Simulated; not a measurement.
# Y2S3 (Pnma):Si_Y, thermodynamic levels from a 60-atom cell, part 2 of 2

Charge states of Si_Y in Y2S3 (Pnma), set against the band edges. Model: a cell of 60 host atoms with 1 Y taken out and 1 Si put in.

Place-levels on PBEsol runs: charge-transition levels and formation energies with image-charge correction and potential alignment at the atomic sites.

So far: The structure; The runs of each charge state.

### Step 3. Levels against the band edges, PBEsol

A charged cell interacts with its images and the background, and its potential has another zero than the host's. place-levels removes the first by a point-charge model, screened by the static dielectric constant since the ions have relaxed around the charge, and the second by comparing potentials at atoms far from the defect.

The host is a run of the defect-free crystal in the same cutoffs, grids and k-points, so that basis and sampling errors cancel in part in the differences. Chemical potentials are energies per atom of Y (hcp) and Si (diamond), run with the same functional and cutoff.

levels.point.yaml

```yaml
host:
  run: host.point.run
states: [q0_M1.point.run, qp1.point.run]
geometry_from:
  q0_M1.point.run: q0_M1.relax.run
  qp1.point.run: qp1.relax.run
  host.point.run: host.relax.run
chemical_potentials:
  "Y":
    energy: -3795.069672
    dataset: <sha256 of the dataset>
  Si:
    energy: -621.491642
    dataset: "<sha256 of the dataset>"
```

Run with:

```bash
$ dft place-levels levels.point.yaml -- --threads 4 --pin off --max-ram 6594MiB
```

Numbers of over 12 decimals in the logs are rounded to 6 here.

Log:

```text
[... repeated set-up lines and file paths are left out, and long positions are rounded to six places ...]
(+1/0) 0.391 eV above the valence edge, 0.040 eV under the conduction edge
formation energy of charge +1: +5.288 eV with the Fermi level at the valence edge
formation energy of charge 0: +5.679 eV with the Fermi level at the valence edge
  edges by pbesol of host.levels_from (<dir>), its mesh sampled to repeats of 14.72 Å (the valence edge +0.152 eV and the conduction edge -0.494 eV from those of the host's own run), gap 0.432 eV; the host is sampled to repeats of 14.72 Å
  the defect's cells are sampled to repeats of 14.72 Å, like sampling
  charge +1: -119898.7326 eV with its correction of -0.083 eV, at epsilon [17.61, 17.53, 18.94], aligned at sites: -0.1880 eV, mean over 33 atomic sites at or beyond 5.14 Å from the host's site at [0.3069, 0.4168, 0.5028] by the defect at [0.3082, 0.4167, [...]
  charge 0: +0.000 eV for its dipole among its images, +0.085 omitted
  of states[1] (qp1.point.run): how wide its charge is, is not read beside other atoms or cores, and a band state would take no correction. [...]
  of states[0] (q0_M1.point.run): its alignment with the host at atomic sites is doubtful: the mean over the far sites moves by +0.0510 eV from their farther parts to their nearer, more than 0.05 eV. [...]
Finding the band edges on the unit cell
scf.lower_state_search is light: the run mostly follows only what its SCF or, in some runs, a test of equal spin channels shows. [...]
Engine: dft, x86_64-unknown-linux-gnu
Pseudopotentials: kind: paw
Pseudopotential: Y, paw, valence charge 11, recommended cutoff 420 eV (normal), Y.paw, content sha256 <sha256 of the dataset>
Pseudopotential: S, paw, valence charge 6, recommended cutoff 420 eV (normal), S.paw, content sha256 <sha256 of the dataset>
Functional definition: PBEsol
  name "PBEsol"
  cite "Perdew et al., Phys. Rev. Lett. 100, 136406 (2008) doi:10.1103/PhysRevLett.100.136406"
  cite "Perdew, Burke & Ernzerhof, Phys. Rev. Lett. 77, 3865 (1996) doi:10.1103/PhysRevLett.77.3865"
  parent pbesol
  exchange = pbesol_x
  correlation = pbesol_c
Crystal: 20 atoms, lattice volume = 414.948 Å³
Basis set: ecut = 420 eV, 8161 PW (Γ), exchange–correlation on 144×54×144 points (8 copies of the dense FFT grid, shifted against one another)
Bands: 100, of which v1, the nominal top of the filled ones, is band 80 counted from 1 (79 counted from 0)
Symmetry: 2 space group operations
Space group: P-1 (ITA 2), of the structure as read, at distance tolerance 7.5e-5 Å
k-points: 3
Non-local potential: Y, projectors of the file, l = 0: 3, l = 1: 2, l = 2: 2, l = 3: 1
Non-local potential: S, projectors of the file, l = 0: 2, l = 1: 2, l = 2: 2
PAW form: soft (Blöchl's): semilocal exchange-correlation on the pseudo side does not see the compensation charge
PAW frozen core: Y, regenerated for the run's functional, and the local potential with it (the file was generated under x = pbe(κ = 0.804, μ = 0.219515), c = pbe(β = 0.066725))
PAW frozen core: S, regenerated for the run's functional, and the local potential with it (the file was generated under x = pbe(κ = 0.804, μ = 0.219515), c = pbe(β = 0.066725))
PAW one-centre angular grid: Y, 590 points (default); XC on 64 Gauss nodes
PAW one-centre angular grid: S, 110 points (default); XC on 64 Gauss nodes
Initial density: superposition of atomic densities (neutral atoms: chi_scale 0, normalization atom), corrected by the library's trained network
Initial wavefunctions: pseudopotential atomic-orbital guess
Functional: x = pbesol(κ = 0.804, μ = 0.123457), c = pbesol(β = 0.046)
SCF iter   1: F=—  HF=-41022.835151 eV  |F-HF|=—  |Δ(HF+E_count)|=         —  Δρ=5.68e-3  dr2=2.09e-1  ethr=1.77e-3  ⟨swp⟩=4.7  Hψ=1008  notcnv=0  defer=52
all-band conjugate gradients solve this SCF's bands
preconditioner: auto → Resta (q_TF=auto, 2.328 Å⁻¹)  ε∞=5.8  [insulator: Δε(μ)=1.007 eV  Ē_g=8.135 eV  n_scr=86 (ndim 8)  ℏωp=17.9 eV  f_vac=0.000  ε∞_Penn≈5.8]
SCF iter   2: F=—  HF=-41022.793548 eV  |F-HF|=—  |Δ(HF+E_count)|=   4.16e-2  Δρ=2.27e-3  dr2=2.43e-2  ethr=1.31e-4  ⟨swp⟩=2.0  Hψ=452  notcnv=0  defer=54
SCF iter   3: F=—  HF=-41022.791430 eV  |F-HF|=—  |Δ(HF+E_count)|=   2.12e-3  Δρ=7.07e-4  dr2=1.97e-3  ethr=1.52e-5  ⟨swp⟩=2.0  Hψ=377  notcnv=0  defer=54
SCF iter   4: F=—  HF=-41022.791649 eV  |F-HF|=—  |Δ(HF+E_count)|=   2.19e-4  Δρ=1.00e-4  dr2=5.47e-5  ethr=1.23e-6  ⟨swp⟩=2.3  Hψ=498  notcnv=0  defer=54
SCF iter   5: F=—  HF=-41022.791609 eV  |F-HF|=—  |Δ(HF+E_count)|=   4.00e-5  Δρ=2.91e-5  dr2=4.85e-6  ethr=3.42e-8  ⟨swp⟩=2.0  Hψ=361  notcnv=0  defer=47
SCF iter   6: F=—  HF=-41022.791611 eV  |F-HF|=—  |Δ(HF+E_count)|=   1.67e-6  Δρ=7.62e-6  dr2=3.42e-7  ethr=3.03e-9  ⟨swp⟩=2.0  Hψ=384  notcnv=0  defer=47
SCF iter   7: F=-41022.791611 eV  HF=-41022.791611 eV  |F-HF|=3.93e-10  |Δ(HF+E_count)|=   1.37e-7  Δρ=1.63e-6  dr2=1.48e-8  ethr=6.25e-11  ⟨swp⟩=13.3  Hψ=1293  notcnv=0
SCF 1 converged in 7 iterations: F = -41022.791611 eV  dr2 = 1.48e-8
  greatest PAW one-centre occupation: 0.993 electrons in one spin orbital (limit 2), on the Y atom at site 2 (counted from 0), in its partial waves of l = 0
NSCF: frozen V_eff on 112 k-points
NSCF: frozen V_eff on 112 k-points
[...]
SCF converged after 7 iterations
Free energy (F): -41022.791611 eV
Harris-Foulkes:  -41022.791611 eV  (|F-HF|=3.93e-10)
Internal energy: -41022.791611 eV  (E = F + TS)
E sigma→0 (E₀):  -41022.791611 eV
Fermi energy:    9.071923 eV
--- Per-component energies (eV) ---
  E_band       = -702.761125
  E_kinetic    = 3742.756456
  E_local      = -5564.695880  (includes V_loc(G=0)·N_el)
  E_nonlocal   = 750.237067
  E_hartree    = 1763.109583
  E_xc         = -2548.416855
  E_vxc        = -2661.966001  (∫ρ·V_xc dr)
  E_paw        = -29197.007142  (= ΣΔE_a)
  E_vpaw       = -495.312498  (= ΣTr[D̂ρ^β])
  E_aug_tail   = 0.000038  (compensation charges beyond the density's cutoff)
  E_ewald      = -9970.708452
  E_core_change = 1.933574  (= ΣΔE_core)
  E_smearing   = -0.000000  (= −TS)
  E_closure    = 0.000000  (closes the sum)
  Σ components = -41022.791611   (vs F -41022.791611, Δ=0.00e0)
  [band-id]    e_kinetic+e_local+e_nonlocal+2·e_hartree+e_vxc+e_vpaw+e_augmentation_tail = -702.761652   (vs E_band -702.761125, Δ=-5.28e-4)
--- Band table (eV) ---
  k-point 0: bands = ["-32.6927", "-32.6912", "-32.6802", "-32.6787", [... 92 left out ...] "13.0565", "13.2120", "13.2761", "13.3336"]
  k-point 1: bands = ["-32.6826", "-32.6822", "-32.6701", "-32.6697", [... 92 left out ...] "13.7882", "13.8583", "13.9232", "13.9537"]
  [... further k-points left out ...]
  band table: 100 of 100 bands, residual norms ≤ 1.0e-3 eV; checked for missing levels (by up to 10 random probe vectors, on a GPU possibly others besides, in at most 1 round, or by a solve in the whole basis): settled at every k-point
Analysis tables were printed to stdout; those that stand in <dir> are files there too
```

Run time: 51 s. Hardware: 4 threads of AMD EPYC 9R45, shared host.

Reading the cycles: dr2 is the Hartree energy of the density residual (eV), the measure of convergence; HF is the Harris–Foulkes estimate of the energy, which meets the free energy F at convergence.

Levels between the charges placed, in eV above the valence top:

|  | gap (eV) | (+1/0) |
| --- | --- | --- |
| PBEsol | 0.43 | 0.39 |

Corrections by state:

| charge | moment (μB) | image terms and alignment (eV) | band filling (eV) | ε used | over the lowest of its charge, as the program ranks them, band filling apart (eV) |
| --- | --- | --- | --- | --- | --- |
| +1 | 0.0 | -0.083 | - | principal values (17.53, 17.61, 18.94) | 0.000 |
| 0 | 1.0 | 0.000 | - | - | 0.000 |

From the program's caveats on the states, each cut to its opening words:

- charge +1: how wide its charge is, is not read beside other atoms or cores, and a band state would take no correction
- charge +1: the far atoms show a dipole or second moment of the defect's charge, for which the correction takes or leaves out 0.065 eV: further moments aren't read, and [...]
- charge +1: its displacements don't fall off away from the defect: farther atoms stand 0.059 Å off the host's places
- charge 0 (1 μB): its alignment with the host at atomic sites is doubtful: the mean over the far sites moves by +0.0510 eV from their farther parts to their nearer, more than [...]
- charge 0 (1 μB): the far atoms show a dipole or second moment of the defect's charge, for which the correction takes or leaves out 0.085 eV: further moments aren't read, and [...]
- charge 0 (1 μB): its displacements don't fall off away from the defect: farther atoms stand 0.035 Å off the host's places
- charge 0 (1 μB): flagged: stability check not made

The host's formation energy from the elements is -2.184 eV per atom; it sets how far the chemical potentials can move.

Limit set by the element alone; other compounds of these elements are not counted. Chemical potentials from the elements' reference states: S 0.00 eV, Y -5.46 eV, Si 0.00 eV. Formation energies (S-rich), with the Fermi level at the valence top and at the conduction bottom (gap 0.43 eV):

| charge | at valence top (eV) | at conduction bottom (eV) | correction included (eV) |
| --- | --- | --- | --- |
| +1 | -0.17 | 0.26 | -0.08 |
| 0 | 0.22 | 0.22 | 0.00 |

```json
{"Fermi level (eV)": "0.00", "lowest formation energy (eV)": "-0.17"}
{"Fermi level (eV)": "0.04", "lowest formation energy (eV)": "-0.13"}
{"Fermi level (eV)": "0.08", "lowest formation energy (eV)": "-0.09"}
{"Fermi level (eV)": "0.12", "lowest formation energy (eV)": "-0.06"}
{"Fermi level (eV)": "0.16", "lowest formation energy (eV)": "-0.02"}
{"Fermi level (eV)": "0.20", "lowest formation energy (eV)": "0.02"}
{"Fermi level (eV)": "0.24", "lowest formation energy (eV)": "0.06"}
{"Fermi level (eV)": "0.27", "lowest formation energy (eV)": "0.10"}
{"Fermi level (eV)": "0.31", "lowest formation energy (eV)": "0.14"}
{"Fermi level (eV)": "0.35", "lowest formation energy (eV)": "0.18"}
{"Fermi level (eV)": "0.39", "lowest formation energy (eV)": "0.22"}
{"Fermi level (eV)": "0.43", "lowest formation energy (eV)": "0.22"}
```

Limit set by the element alone; other compounds of these elements are not counted. Chemical potentials from the elements' reference states: Y 0.00 eV, S -3.64 eV, Si 0.00 eV. Formation energies (Y-rich), with the Fermi level at the valence top and at the conduction bottom (gap 0.43 eV):

| charge | at valence top (eV) | at conduction bottom (eV) | correction included (eV) |
| --- | --- | --- | --- |
| +1 | 5.29 | 5.72 | -0.08 |
| 0 | 5.68 | 5.68 | 0.00 |

| Fermi level (eV) | lowest formation energy (eV) |
| --- | --- |
| 0.00 | 5.29 |
| 0.04 | 5.33 |
| 0.08 | 5.37 |
| 0.12 | 5.41 |
| 0.16 | 5.44 |
| 0.20 | 5.48 |
| 0.24 | 5.52 |
| 0.27 | 5.56 |
| 0.31 | 5.60 |
| 0.35 | 5.64 |
| 0.39 | 5.68 |
| 0.43 | 5.68 |

### Step 4. Another choice

A choice is tested by changing it alone.

levels.try0.yaml is levels.point.yaml with these lines changed:

```diff
+epsilon: 11.68
+static_epsilon: 23.96
```

Run with:

```bash
$ dft place-levels levels.try0.yaml -- --threads 4 --pin off --max-ram 6594MiB
```

Log:

```text
(+1/0) 0.404 eV above the valence edge, 0.028 eV under the conduction edge
formation energy of charge +1: +5.275 eV with the Fermi level at the valence edge
formation energy of charge 0: +5.679 eV with the Fermi level at the valence edge
[...]
[... the lines on each state left out ...]
```

Run time: 0.23 s. Hardware: 4 threads of AMD EPYC 9R45 (Zen 5), shared host.

The change: single dielectric constants in place of the tensors, a third over their means.

Levels in eV above the valence top; the changed ones are not the defect's:

|  | gap (eV) | (+1/0) |
| --- | --- | --- |
| changed | 0.43 | 0.40 |
| as set up | 0.43 | 0.39 |

The largest shift is 0.01 eV.

### Step 5. Results

| Item | Value |
| --- | --- |
| gap of the host | 0.43 eV (PBEsol) |
| level (plus 1/0) | 0.39 eV above the valence top |
| lowest of the charges placed, just above the valence top (0.02 eV) | +1 |
| lowest of the charges placed, just below the conduction bottom (0.02 eV) | 0 |
| lowest formation energy at mid-gap of the charges run, S-rich | 0.04 eV |
| lowest formation energy at mid-gap of the charges run, Y-rich | 5.50 eV |

Of the charges placed (0 and +1), the lowest changes at 0.39 eV (+1/0) above the valence top, in a gap of 0.43 eV. (+1/0) lies nearer to a band edge than the share of the finite-size correction in it (0.08 eV), and that correction holds for a localised charge alone. (+1/0) lies 0.04 eV from a band edge, less than the doubt on such levels. Charges above +1 and below 0 were not placed, so these runs say nothing of levels that involve them. States placed: +1 at 0 μB; 0 at 1 μB. Other spin states or structures, where not listed, weren't placed. At charge 0 and +1 the atom put in ends up to 1.1 Å from its starting place, so the name tells the start alone and the levels can join different sites. Si is taken at its element; compounds, which aren't counted here, bound the chemical potentials and would shift these formation energies. The program doubts the alignment of potentials for at least one state, a sign that the cell is small. Limits: one k-point off the zone centre stands for the whole zone; PBEsol makes the gap too small and tends to spread out bound carriers.

[Logs are printed without paths, hosts, clocks, repeated set-up lines and the standing remarks that a program may print on its own settings, such as how far it seeks lower states.]

[Hosts, paths, dates, database ids (printed as entryN), source tags and the programs' standing remarks are cut or masked in the printed files.]

[Where a table of states has a column of steps, it counts the stored structures, which are thinned; the runs took as many ionic steps or more.]

[A defect's name tells the site on which it was built; relaxed atoms can leave that site.]

[For some hosts the program warned that the k-mesh of the response run may be too coarse for force constants and the static dielectric constant; such warnings are not shown here.]
